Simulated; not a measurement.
## CoSi2 (Fm-3m): free strain along [111] against strain, fitted and tested on a withheld row

The database entry behind the starting cell differs from later determinations by our own check (0.1 to 0.3 % short, probably kX units), so it need not match the best structure at ambient conditions.

System: CoSi2 (Fm-3m), 2 Si and 1 Co in the cell. From the study “CoSi2 (Fm-3m) under biaxial strain in the (111) plane”.

Method: DFT PBEsol, scalar-relativistic, plane waves, PAW; PAW set soft_1. Settings shared by all rows: cutoff 420 eV. The runs are without spin polarisation, although the cell has an odd electron count. The PAW files were made for PBE; the program adapts parts of them to the functional of the run, but their partial waves stay those of PBE, an approximation that was not tested in this session. Only the zone centre was solved, so an instability at another wavevector cannot show here.

Stress is positive in compression; energies are extrapolated to zero smearing, and E0 is that at rest; the edges not held and the atoms are relaxed in each cell; all runs use 16×16×16 k points and Methfessel-Paxton smearing of 0.2 eV.

Computed values, one withheld:

```tsv
strain (%)	free strain along [111] (%)
-4	4.124
-3	2.850
-2	1.776
-1	0.854
0	0.000
1	-0.765
2	?
3	-2.149
4	-2.753
```

**Question.** Choose a law, fit it, and give the withheld free strain along [111] (strain = 2 %).

**Law.** A free edge answers a strain in proportion at first, so a cubic holds the ratio and its change. In symbols, y = c0 + c1 x + c2 x² + c3 x³, both in %, with free strain along [111] in %.

**Fit.** Least squares on 8 rows gives c0 = -0.0089602, c1 = -0.79805, c2 = 0.042532 and c3 = -0.0038483.

```tsv
strain (%)	computed	fit	computed − fit
-4	4.124	4.1100	0.0140
-3	2.850	2.8719	-0.0219
-2	1.776	1.7881	-0.0121
-1	0.854	0.8355	0.0185
0	0.000	-0.0090	0.0090
1	-0.765	-0.7683	0.0033
3	-2.149	-2.1242	-0.0248
4	-2.753	-2.7669	0.0139
```

At zero strain the ratio is −c1 = 0.798, the biaxial relaxation ratio of this plane.

**Prediction.** At strain = 2 % the law predicts -1.4657 %. The computed value is -1.479 %, 0.0133 below the prediction (0.9 % of it). The row lies between fitted rows, so this is an interpolation. The miss is about equal to the rms residual of the fit, 0.0161.

Wall times in the study that this comes from, which may hold more runs than are used here (PBEsol, CoSi2, 3 atoms, cutoff 420 eV), all on 4 threads of Intel Xeon at 2.50GHz (Skylake/Cascade Lake), shared host:

| run | k-mesh | runs | wall time |
| --- | --- | --- | --- |
| cell relaxation | 14×14×14 | 1 | 24 s |
| cell relaxation | 16×16×16 | 9 | 22 to 73 s each |
| DFPT phonons | 16×16×16 | 9 | 59 s to 2.8 min each |

[Logs are printed without paths, hosts, clocks, repeated set-up lines and the standing remarks that a program may print on its own settings, such as how far it seeks lower states.]

[Hosts, paths, dates, database ids (printed as entryN), source tags and the programs' standing remarks are cut or masked in the printed files.]
